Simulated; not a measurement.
## Charge state −1 of La_Mg in MgF2 (P4_2/mnm)

Aim: the structure, spin and electronic states of La_Mg in MgF2 (P4_2/mnm) with charge −1. The model is a cell of 72 host atoms with 1 Mg taken out and 1 La put in.

Main program and level: unnamed code; plane-wave PAW DFT, PBEsol; relaxation and single points of a defect supercell at fixed charge in a uniform background.

## Step 1: The structure

The cell holds 72 atoms: 23 Mg, 48 F and 1 La. Its edges and angles: a = 9.279 Å, b = 9.279 Å, c = 9.191 Å, α = 90.0°, β = 90.0°, γ = 90.0°. It derives from MgF2 (space group P4_2/mnm). Nearest the centre at fractional (0.500, 0.500, 0.667): La68 at 0.00 Å, F15 at 1.99 Å, F71 at 1.99 Å, F28 at 2.00 Å, F54 at 2.00 Å, F34 at 2.00 Å, F48 at 2.00 Å, Mg62 at 3.06 Å. The cell carries charge −1.

As a file:

```xyz
72
Lattice="9.2787 0.0000 0.0000 0.0000 9.2787 0.0000 0.0000 0.0000 9.1909" Properties=species:S:1:pos:R:3 pbc="T T T"
Mg    2.3197    2.3197    1.5318
Mg    0.0000    0.0000    0.0000
F     3.2315    3.2315    0.0000
F     3.7276    0.9118    1.5318
F     1.4079    1.4079    0.0000
F     0.9118    3.7276    1.5318
Mg    2.3197    2.3197    4.5955
Mg    0.0000    0.0000    3.0636
F     3.2315    3.2315    3.0636
F     3.7276    0.9118    4.5955
F     1.4079    1.4079    3.0636
F     0.9118    3.7276    4.5955
Mg    2.3197    2.3197    7.6591
Mg    0.0000    0.0000    6.1273
F     3.2315    3.2315    6.1273
F     3.7276    0.9118    7.6591
F     1.4079    1.4079    6.1273
F     0.9118    3.7276    7.6591
Mg    2.3197    6.9591    1.5318
Mg    0.0000    4.6394    0.0000
F     3.2315    7.8709    0.0000
F     3.7276    5.5512    1.5318
F     1.4079    6.0472    0.0000
F     0.9118    8.3669    1.5318
Mg    2.3197    6.9591    4.5955
Mg    0.0000    4.6394    3.0636
F     3.2315    7.8709    3.0636
F     3.7276    5.5512    4.5955
F     1.4079    6.0472    3.0636
F     0.9118    8.3669    4.5955
Mg    2.3197    6.9591    7.6591
Mg    0.0000    4.6394    6.1273
F     3.2315    7.8709    6.1273
F     3.7276    5.5512    7.6591
F     1.4079    6.0472    6.1273
F     0.9118    8.3669    7.6591
Mg    6.9591    2.3197    1.5318
Mg    4.6394    0.0000    0.0000
F     7.8709    3.2315    0.0000
F     8.3669    0.9118    1.5318
F     6.0472    1.4079    0.0000
F     5.5512    3.7276    1.5318
Mg    6.9591    2.3197    4.5955
Mg    4.6394    0.0000    3.0636
F     7.8709    3.2315    3.0636
F     8.3669    0.9118    4.5955
F     6.0472    1.4079    3.0636
F     5.5512    3.7276    4.5955
Mg    6.9591    2.3197    7.6591
Mg    4.6394    0.0000    6.1273
F     7.8709    3.2315    6.1273
F     8.3669    0.9118    7.6591
F     6.0472    1.4079    6.1273
F     5.5512    3.7276    7.6591
Mg    6.9591    6.9591    1.5318
Mg    4.6394    4.6394    0.0000
F     7.8709    7.8709    0.0000
F     8.3669    5.5512    1.5318
F     6.0472    6.0472    0.0000
F     5.5512    8.3669    1.5318
Mg    6.9591    6.9591    4.5955
Mg    4.6394    4.6394    3.0636
F     7.8709    7.8709    3.0636
F     8.3669    5.5512    4.5955
F     6.0472    6.0472    3.0636
F     5.5512    8.3669    4.5955
Mg    6.9591    6.9591    7.6591
La    4.6394    4.6394    6.1273
F     7.8709    7.8709    6.1273
F     8.3669    5.5512    7.6591
F     6.0472    6.0472    6.1273
F     5.5512    8.3669    7.6591
```

Known beforehand: the electronic dielectric constant, (2.03, 2.03, 2.06), and the static one, (5.73, 5.73, 4.84), from a response run on this crystal (DFPT, PBEsol) at that run's own cell.

The cell's shortest repeat is 9.2 Å.

Spin is on, and the cell's moment is fixed at 2 μB.

## Step 2: Geometry, PBEsol

Random displacements of about 0.05 Å break the site symmetry at the start, so that the relaxation can reach a distorted minimum if there is one. Forces are taken at one point at (¼, ¼, ¼). The cell holds 1 electron more than the neutral one, with a uniform background that keeps it neutral on the whole. The moment is locked at 2 μB to get this spin state; other moments, where tried, are runs of their own.

Contents of qm1_M2.relax/input.yaml:

```yaml
crystal:
  lattice:
    - [4.63936861, 0.0, 0.0]
    - [0.0, 4.63936861, 0.0]
    - [0.0, 0.0, 3.06364118]
  atoms:
    - { symbol: Mg, position: [0.5, 0.5, 0.5] }
    - { symbol: Mg, position: [0.0, 0.0, 0.0] }
    - { symbol: F, position: [0.69653738, 0.69653738, 0.0] }
    - { symbol: F, position: [0.80346262, 0.19653738, 0.5] }
    - { symbol: F, position: [0.30346262, 0.30346262, 0.0] }
    - { symbol: F, position: [0.19653738, 0.80346262, 0.5] }
  supercell: [2, 2, 3]
  defects: [{ substitution: { at: 67, symbol: La } }]
total_charge: -1
basis:
  ecutwfc: 420
  xc_grid: 2
hamiltonian:
  xc: pbesol
  pseudopotentials: { kind: paw, paw: { folder: soft_1 }, xc_functional: pbe }
kpoints:
  mp_grid: { grid: [1, 1, 1], shift: [0.25, 0.25, 0.25] }
magnetization:
  spin_polarized: true
  initial_magnetization: 2
  spin_locking: { lock_magnetization: hard }
scf:
  occupations: { method: fixed }
  max_iter: 80
output:
  forces: true
  charged_corrections: { epsilon: [2.03, 2.03, 2.06], static_epsilon: [5.73, 5.73, 4.84] }
relax:
  f_tol: 0.02
  max_steps: 80
  random_displacement: { amplitude: 0.05, seed: 1279 }
checkpoint:
  write: "../qm1_M2.relax.run"
  compress: false
  write_wavefunctions: true
  write_every: 100000
```

Started as:

```sh
$ dft run input.yaml --threads 4 --pin off --max-ram 7536MiB --backend cpu --events-out ev --progress --plain --runs-dir out
```

Numbers of over 12 decimals in the logs are rounded to 6 here.

The program printed:

```text
[... repeated set-up lines and file paths are left out, and long positions are rounded to six places ...]
Engine: dft, aarch64-unknown-linux-gnu
Pseudopotentials: kind: paw
Pseudopotential: Mg, paw, valence charge 10, recommended cutoff 420 eV (normal), soft_1/Mg.paw
Pseudopotential: F, paw, valence charge 7, recommended cutoff 420 eV (normal), soft_1/F.paw
Pseudopotential: La, paw, valence charge 11, recommended cutoff 420 eV (normal), soft_1/La.paw
Functional definition: PBEsol
  exchange = pbesol_x
  correlation = pbesol_c
Crystal: 72 atoms, lattice volume = 791.292 Å³
Basis set: ecut = 420 eV, 15483 PW (Γ), exchange–correlation on 128×128×128 points (8 copies of the dense FFT grid, shifted against one another)
Bands: 362, of which v1, the nominal top of the filled ones, is band 289 counted from 1 (288 counted from 0)
Symmetry: 1 space group operations
k-points: 1
Non-local potential: Mg, projectors of the file, l = 0: 3, l = 1: 2, l = 2: 1
Non-local potential: F, projectors of the file, l = 0: 2, l = 1: 2, l = 2: 1
Non-local potential: La, projectors of the file, l = 0: 3, l = 1: 2, l = 2: 2, l = 3: 3
PAW form: soft (Blöchl's): semilocal exchange-correlation on the pseudo side does not see the compensation charge
PAW frozen core: Mg, regenerated for the run's functional, and the local potential with it (the file was generated under x = pbe(κ = 0.804, μ = 0.219515), c = pbe(β = 0.066725))
PAW frozen core: F, regenerated for the run's functional, and the local potential with it (the file was generated under x = pbe(κ = 0.804, μ = 0.219515), c = pbe(β = 0.066725))
PAW frozen core: La, regenerated for the run's functional, and the local potential with it (the file was generated under x = pbe(κ = 0.804, μ = 0.219515), c = pbe(β = 0.066725))
PAW one-centre angular grid: Mg, 110 points (default); XC on 64 Gauss nodes
PAW one-centre angular grid: F, 110 points (default); XC on 64 Gauss nodes
PAW one-centre angular grid: La, 590 points (default); XC on 64 Gauss nodes
Initial density: superposition of atomic densities (chi_scale 0.1, normalization cell, long waves kept (reshape's long-wave potential 0.20 eV rms))
Starting moments: Σ|m| = 2 μB on 72 of 72 sites
Initial wavefunctions: pseudopotential atomic-orbital guess
Functional: x = pbesol(κ = 0.804, μ = 0.123457), c = pbesol(β = 0.046)
SCF iter   1: F=—  HF=-88702.063115 eV  |F-HF|=—  |Δ(HF+E_count)|=         —  Δρ=8.98e-2 (↑8.98e-2 ↓6.34e-2)  dr2=1.96e2  dr2_m=4.58e0  M=2.000 μB ∫|m|=2.173 μB  β_m=0.30  ethr=3.10e-3  ⟨swp⟩=4.5  Hψ=2131  notcnv=0  defer=138
preconditioner: auto → Resta (q_TF=auto, 2.589 Å⁻¹)  ε∞=3.3  [insulator: Δε(μ)=0.062 eV  Ē_g=17.299 eV  n_scr=250 (ndim 8)  ℏωp=26.1 eV  f_vac=0.002  ε∞_Penn≈3.3]
spin=Collinear: Resta preconditioning applied to the charge; magnetization (m = ρ↑ − ρ↓) channel mixes plain (no charge-response kernel on spin).
SCF iter   2: F=—  HF=-88668.491074 eV  |F-HF|=—  |Δ(HF+E_count)|=    3.36e1  Δρ=3.53e-2 (↑3.53e-2 ↓3.43e-2)  dr2=2.79e1  dr2_m=4.25e-1  M=2.000 μB ∫|m|=2.006 μB  β_m=0.32  ethr=3.10e-3  ⟨swp⟩=3.0  Hψ=1317  notcnv=0  defer=140
SCF iter   3: F=—  HF=-88663.773599 eV  |F-HF|=—  |Δ(HF+E_count)|=    4.72e0  Δρ=2.33e-2 (↑2.33e-2 ↓2.26e-2)  dr2=1.35e1  dr2_m=2.04e-1  M=2.000 μB ∫|m|=2.007 μB  β_m=0.63  ethr=3.10e-3  ⟨swp⟩=2.0  Hψ=784  notcnv=0  defer=138
SCF iter   4: F=—  HF=-88660.310591 eV  |F-HF|=—  |Δ(HF+E_count)|=    3.46e0  Δρ=6.37e-3 (↑6.37e-3 ↓6.00e-3)  dr2=1.09e0  dr2_m=7.24e-3  M=2.000 μB ∫|m|=2.022 μB  β_m=0.63  ethr=2.33e-3  ⟨swp⟩=2.5  Hψ=1214  notcnv=0  defer=140
SCF iter   5: F=—  HF=-88660.030054 eV  |F-HF|=—  |Δ(HF+E_count)|=   2.81e-1  Δρ=2.18e-3 (↑2.18e-3 ↓1.80e-3)  dr2=1.13e-1  dr2_m=2.11e-3  M=2.000 μB ∫|m|=2.030 μB  β_m=0.68  ethr=1.89e-4  ⟨swp⟩=2.5  Hψ=1253  notcnv=0  defer=141
SCF iter   6: F=—  HF=-88660.034576 eV  |F-HF|=—  |Δ(HF+E_count)|=   4.52e-3  Δρ=1.20e-3 (↑1.20e-3 ↓7.21e-4)  dr2=2.68e-2  dr2_m=1.31e-3  M=2.000 μB ∫|m|=2.030 μB  β_m=0.75  ethr=1.95e-5  ⟨swp⟩=3.0  Hψ=997  notcnv=0  defer=142
SCF iter   7: F=—  HF=-88660.038517 eV  |F-HF|=—  |Δ(HF+E_count)|=   3.94e-3  Δρ=7.57e-4 (↑7.57e-4 ↓3.23e-4)  dr2=1.11e-2  dr2_m=6.97e-4  M=2.000 μB ∫|m|=2.031 μB  β_m=0.70  ethr=4.63e-6  ⟨swp⟩=3.0  Hψ=996  notcnv=0  defer=142
SCF iter   8: F=—  HF=-88660.038109 eV  |F-HF|=—  |Δ(HF+E_count)|=   4.08e-4  Δρ=3.08e-4 (↑3.08e-4 ↓1.33e-4)  dr2=1.88e-3  dr2_m=1.30e-4  M=2.000 μB ∫|m|=2.031 μB  β_m=0.71  ethr=1.92e-6  ⟨swp⟩=3.0  Hψ=992  notcnv=0  defer=142
SCF iter   9: F=—  HF=-88660.039952 eV  |F-HF|=—  |Δ(HF+E_count)|=   1.84e-3  Δρ=2.24e-4 (↑2.24e-4 ↓5.92e-5)  dr2=1.08e-3  dr2_m=8.04e-5  M=2.000 μB ∫|m|=2.030 μB  β_m=0.61  ethr=3.26e-7  ⟨swp⟩=2.0  Hψ=1125  notcnv=0  defer=141
SCF iter  10: F=—  HF=-88660.039921 eV  |F-HF|=—  |Δ(HF+E_count)|=   3.19e-5  Δρ=9.22e-5 (↑9.22e-5 ↓3.33e-5)  dr2=2.32e-4  dr2_m=1.34e-5  M=2.000 μB ∫|m|=2.031 μB  β_m=0.60  ethr=1.86e-7  ⟨swp⟩=2.0  Hψ=986  notcnv=0  defer=142
SCF iter  11: F=—  HF=-88660.039924 eV  |F-HF|=—  |Δ(HF+E_count)|=   3.00e-6  Δρ=2.86e-5 (↑2.86e-5 ↓1.51e-5)  dr2=2.63e-5  dr2_m=1.24e-6  M=2.000 μB ∫|m|=2.031 μB  β_m=0.69  ethr=4.01e-8  ⟨swp⟩=1.5  Hψ=688  notcnv=0  defer=142
SCF iter  12: F=—  HF=-88660.039925 eV  |F-HF|=—  |Δ(HF+E_count)|=   1.06e-6  Δρ=1.64e-5 (↑1.64e-5 ↓5.44e-6)  dr2=7.06e-6  dr2_m=4.95e-7  M=2.000 μB ∫|m|=2.030 μB  β_m=0.85  ethr=1.73e-9  ⟨swp⟩=3.0  Hψ=1842  notcnv=0
SCF iter  13: F=-88660.039924 eV  HF=-88660.039925 eV  |F-HF|=2.64e-7  |Δ(HF+E_count)|=   1.35e-7  Δρ=4.74e-6 (↑4.74e-6 ↓4.26e-6)  dr2=5.41e-7  dr2_m=1.98e-8  M=2.000 μB ∫|m|=2.030 μB  ethr=1.22e-9  ⟨swp⟩=3.0  Hψ=1592  notcnv=0
SCF 1 converged in 13 iterations: F = -88660.039924 eV  dr2 = 5.41e-7
  greatest PAW one-centre occupation: 1.000 electrons in one spin orbital (limit 2), on the Mg atom at site 42 (counted from 0), in its partial waves of l = 0
relax step   1: F+E_penalty+E_count = -88660.03992444 eV  Δ(F+E_penalty+E_count) = +0.000e0 eV  max|allowed force component| = 6.589e0 eV/Å  Δτ_max = 0.0000 Å  (13 SCF iters, dr2 threshold 1.00e-5 eV, accepted)
[... the SCF cycles and remarks between the steps are left out from here to the last step ...]
relax step   2: F+E_penalty+E_count = -88665.14390739 eV  Δ(F+E_penalty+E_count) = -5.104e0 eV  max|allowed force component| = 2.247e0 eV/Å  Δτ_max = 0.1972 Å  (12 SCF iters, dr2 threshold 1.00e-4 eV, accepted)
relax step   3: F+E_penalty+E_count = -88666.77900653 eV  Δ(F+E_penalty+E_count) = -1.635e0 eV  max|allowed force component| = 3.342e-1 eV/Å  Δτ_max = 0.2000 Å  (18 SCF iters, dr2 threshold 1.00e-4 eV, accepted)
[...]
relax step  18: F+E_penalty+E_count = -88666.92086182 eV  Δ(F+E_penalty+E_count) = -1.575e-3 eV  max|allowed force component| = 2.652e-2 eV/Å  Δτ_max = 0.0356 Å  (8 SCF iters, dr2 threshold 4.65e-6 eV, accepted)
relax step  19: F+E_penalty+E_count = -88666.92099747 eV  Δ(F+E_penalty+E_count) = -1.356e-4 eV  max|allowed force component| = 2.130e-2 eV/Å  Δτ_max = 0.0268 Å  (8 SCF iters, accepted)
SCF iter   1: F=—  HF=-88666.921238 eV  |F-HF|=—  |Δ(HF+E_count)|=         —  Δρ=7.49e-4 (↑7.49e-4 ↓5.73e-4)  dr2=1.01e-2  dr2_m=4.74e-4  M=2.000 μB ∫|m|=2.027 μB  β_m=0.30  ethr=1.36e-5  ⟨swp⟩=5.0  Hψ=1398  notcnv=0  defer=142
SCF iter   2: F=—  HF=-88666.920276 eV  |F-HF|=—  |Δ(HF+E_count)|=   9.61e-4  Δρ=5.13e-4 (↑5.13e-4 ↓4.03e-4)  dr2=4.64e-3  dr2_m=2.13e-4  M=2.000 μB ∫|m|=2.027 μB  β_m=0.59  ethr=1.74e-6  ⟨swp⟩=2.0  Hψ=778  notcnv=0  defer=142
SCF iter   3: F=—  HF=-88666.919732 eV  |F-HF|=—  |Δ(HF+E_count)|=   5.45e-4  Δρ=4.37e-4 (↑4.37e-4 ↓7.20e-5)  dr2=2.43e-3  dr2_m=3.30e-4  M=2.000 μB ∫|m|=2.026 μB  β_m=0.45  ethr=8.03e-7  ⟨swp⟩=2.5  Hψ=1140  notcnv=0  defer=141
SCF iter   4: F=—  HF=-88666.919504 eV  |F-HF|=—  |Δ(HF+E_count)|=   2.27e-4  Δρ=7.93e-5 (↑7.93e-5 ↓5.27e-5)  dr2=9.52e-5  dr2_m=7.46e-6  M=2.000 μB ∫|m|=2.026 μB  β_m=0.62  ethr=4.21e-7  ⟨swp⟩=2.5  Hψ=999  notcnv=0  defer=142
SCF iter   5: F=—  HF=-88666.921367 eV  |F-HF|=—  |Δ(HF+E_count)|=   1.86e-3  Δρ=3.18e-5 (↑3.18e-5 ↓2.36e-5)  dr2=1.53e-5  dr2_m=8.21e-7  M=2.000 μB ∫|m|=2.026 μB  β_m=0.59  ethr=1.65e-8  ⟨swp⟩=2.0  Hψ=1195  notcnv=0  defer=134
SCF iter   6: F=—  HF=-88666.921367 eV  |F-HF|=—  |Δ(HF+E_count)|=   4.60e-7  Δρ=7.26e-6 (↑7.26e-6 ↓5.79e-6)  dr2=1.12e-6  dr2_m=8.31e-8  M=2.000 μB ∫|m|=2.026 μB  β_m=0.80  ethr=2.64e-9  ⟨swp⟩=2.0  Hψ=993  notcnv=0  defer=130
SCF iter   7: F=—  HF=-88666.921367 eV  |F-HF|=—  |Δ(HF+E_count)|=   5.97e-7  Δρ=4.04e-6 (↑4.04e-6 ↓2.59e-6)  dr2=2.21e-7  dr2_m=2.14e-8  M=2.000 μB ∫|m|=2.026 μB  β_m=0.88  ethr=1.94e-10  ⟨swp⟩=2.0  Hψ=993  notcnv=0  defer=130
iter 8 did not close the SCF: its close was put off for a magnetic moment that had not settled (scf_convergence_deferred on its scf_iter line)
SCF iter   8: F=-88666.921367 eV  HF=-88666.921367 eV  |F-HF|=4.99e-9  |Δ(HF+E_count)|=   7.30e-8  Δρ=1.12e-6 (↑1.12e-6 ↓9.21e-7)  dr2=2.33e-8  dr2_m=8.87e-10  M=2.000 μB ∫|m|=2.026 μB  β_m=0.94  ethr=1.73e-11  ⟨swp⟩=4.0  Hψ=2138  notcnv=0
SCF iter   9: F=-88666.921367 eV  HF=-88666.921367 eV  |F-HF|=1.05e-8  |Δ(HF+E_count)|=   5.70e-9  Δρ=9.06e-7 (↑9.06e-7 ↓8.58e-7)  dr2=1.37e-8  dr2_m=1.59e-10  M=2.000 μB ∫|m|=2.026 μB  ethr=4.03e-12  ⟨swp⟩=2.0  Hψ=1733  notcnv=0
SCF 20 converged in 9 iterations: F = -88666.921367 eV  dr2 = 1.37e-8
relax step  20: F+E_penalty+E_count = -88666.92136745 eV  Δ(F+E_penalty+E_count) = -3.700e-4 eV  max|allowed force component| = 1.883e-2 eV/Å  Δτ_max = 0.0308 Å  (9 SCF iters, accepted)
NSCF: frozen V_eff on 1 k-points
the band table was solved once a step of the walk had ended and its energy, with any forces and stress, was formed, with the checks that follow a solve (2982 applications of the Hamiltonian). They found nothing against the state; [...]
SCF converged after 9 iterations
Stability checked in part: among states of this total moment the steps that led to this state did not find it unstable. No probe was made; neither looks for a lower state of another moment (fixed_total_moment; see scf.lower_state_search)
Magnetization: 2.0000 μB (290.0000 up, 288.0000 down)
Absolute magnetization: 2.0302 μB (∫|ρ↑−ρ↓|, with the PAW one-centre terms)
Spin contamination: 0.0016 ħ² per cell (⟨S²⟩ above its minimum at these occupations)
Per-site moments (μB) at R_I (Å): [(0.00533368, 0.817334), (0.00285997, 0.811387), (0.00326044, 0.828286), [... 69 left out ...]
Free energy (F): -88666.921367 eV
Harris-Foulkes:  -88666.921367 eV  (|F-HF|=1.05e-8)
Internal energy: -88666.921367 eV  (E = F + TS)
E sigma→0 (E₀):  -88666.921367 eV
Fermi energy:    10.199879 (↑ 10.324585, ↓ 2.566666) eV
--- Per-component energies (eV) ---
  E_band       = -9403.494476
  E_kinetic    = 11395.937143
  E_local      = -65166.275390  (includes V_loc(G=0)·N_el)
  E_nonlocal   = 8789.002430
  E_hartree    = 22907.396280
  E_xc         = -4437.425442
  E_vxc        = -5693.740104  (∫ρ·V_xc dr)
  E_paw        = -21515.622744  (= ΣΔE_a)
  E_vpaw       = -4543.244327  (= ΣTr[D̂ρ^β])
  E_aug_tail   = 0.028733  (compensation charges beyond the density's cutoff)
  E_ewald      = -40643.522495
  E_core_change = 3.560117  (= ΣΔE_core)
  E_smearing   = -0.000000  (= −TS)
  E_closure    = -0.000000  (closes the sum)
  E_deformation_potential = -13.399421  (in the stress; not in F)
  Σ components = -88666.921367   (vs F -88666.921367, Δ=0.00e0)
--- Forces (eV/Å), atoms counted from 1 ---
  atom   1  Mg    -0.00129041    -0.00213304     0.00076927
  atom   2  Mg     0.00054625    -0.00206358     0.00188063
  [... 12 atoms left out ...]
  atom  15  F      0.00294484    -0.00087367    -0.00998920
  [... 12 atoms left out ...]
  atom  28  F     -0.00495768    -0.00308982     0.00066135
  [... 5 atoms left out ...]
  atom  34  F      0.00276570    -0.00026038    -0.00397596
  atom  35  F      0.00456836    -0.00197096     0.00105848
  [... 12 atoms left out ...]
  atom  48  F     -0.00275891    -0.00612920    -0.00697112
  [... 5 atoms left out ...]
  atom  54  F     -0.00458120    -0.00312682    -0.01093379
  [... 1 atom left out ...]
  atom  56  Mg    -0.00201219    -0.00159455     0.00241486
  [... 5 atoms left out ...]
  atom  62  Mg     0.00474942     0.00426361     0.00058737
  [... 5 atoms left out ...]
  atom  68  La     0.00030367     0.00251638     0.01883450
  [... 2 atoms left out ...]
  atom  71  F     -0.00080548     0.00320904     0.00809702
  [... 1 atom left out ...]
  max |Σ_I F_I| component: 1.80e-5 eV/Å
--- Charged-cell corrections in eV (Makov–Payne, q = -1.000 e, ε = [5.730, 5.730, 4.840]) ---
  F (periodic)     = -88666.921367  (uncorrected; the corrections below are reported, never added to it)
  E_corr1          = +0.406973  (monopole, q²α_M/2ε̄L, of the cell on which ε is isotropic)
  F Makov-Payne    = -88666.514395  (F + E_corr1; no measured alignment; for a localised charge, not one spread in a band: unchecked)
  no potential alignment in this run, which stands beside a crystal: run the host's input off dft write-host-input, and read the two finished runs by dft place-levels (neither reads a slab, a wire or a sheet, whose cell leaves a vacuum)
--- Band table (eV) ---
  k-point 0 ↑: bands = ["-67.9200", "-67.9080", "-67.8952", "-67.8601", [... 354 left out ...] "17.8578", "17.9028", "17.9507", "18.0222"]
  k-point 0 ↓: bands = ["-67.9158", "-67.9032", "-67.8906", "-67.8572", [... 354 left out ...] "17.9476", "17.9914", "18.0429", "18.1144"]
--- Relaxed structure (20 steps of the walk, 17 accepted, 0 SCFs on fresh bases) ---
  F+E_penalty+E_count = -88666.92136745 eV   max|allowed force component| = 1.883e-2 eV/Å
  atoms:
    - { symbol: Mg, position: [0.253652, 0.255182, 0.166271] }
    - { symbol: Mg, position: [0.001184, 1.581519687480874e-5, 0.002097] }
    [... 12 atoms left out ...]
    - { symbol: F, position: [0.301115, 0.346619, 0.664951] }
    [... 12 atoms left out ...]
    - { symbol: F, position: [0.397787, 0.608233, 0.472455] }
    [... 5 atoms left out ...]
    - { symbol: F, position: [0.398834, 0.610454, 0.861701] }
    - { symbol: F, position: [0.157606, 0.647244, 0.666600] }
    [... 12 atoms left out ...]
    - { symbol: F, position: [0.624975, 0.405041, 0.454996] }
    [... 5 atoms left out ...]
    - { symbol: F, position: [0.629115, 0.409199, 0.878719] }
    [... 1 atom left out ...]
    - { symbol: Mg, position: [0.500474, 0.504747, 0.011966] }
    [... 5 atoms left out ...]
    - { symbol: Mg, position: [0.499975, 0.504155, 0.321509] }
    [... 5 atoms left out ...]
    - { symbol: La, position: [0.506323, 0.475312, 0.667738] }
    [... 2 atoms left out ...]
    - { symbol: F, position: [0.665560, 0.667764, 0.667127] }
    [... 1 atom left out ...]
```

The job ended after 12 min (4 threads of Arm Neoverse V1, shared host; peak memory 3.2 GiB).

(Part 1 of 2 ends here.)

[Logs are printed without paths, hosts, clocks, repeated set-up lines and the standing remarks that a program may print on its own settings, such as how far it seeks lower states.]

[Hosts, paths, dates, database ids (printed as entryN), source tags and the programs' standing remarks are cut or masked in the printed files.]

[A defect's name tells the site on which it was built; relaxed atoms can leave that site.]

[For some hosts the program warned that the k-mesh of the response run may be too coarse for force constants and the static dielectric constant; such warnings are not shown here.]
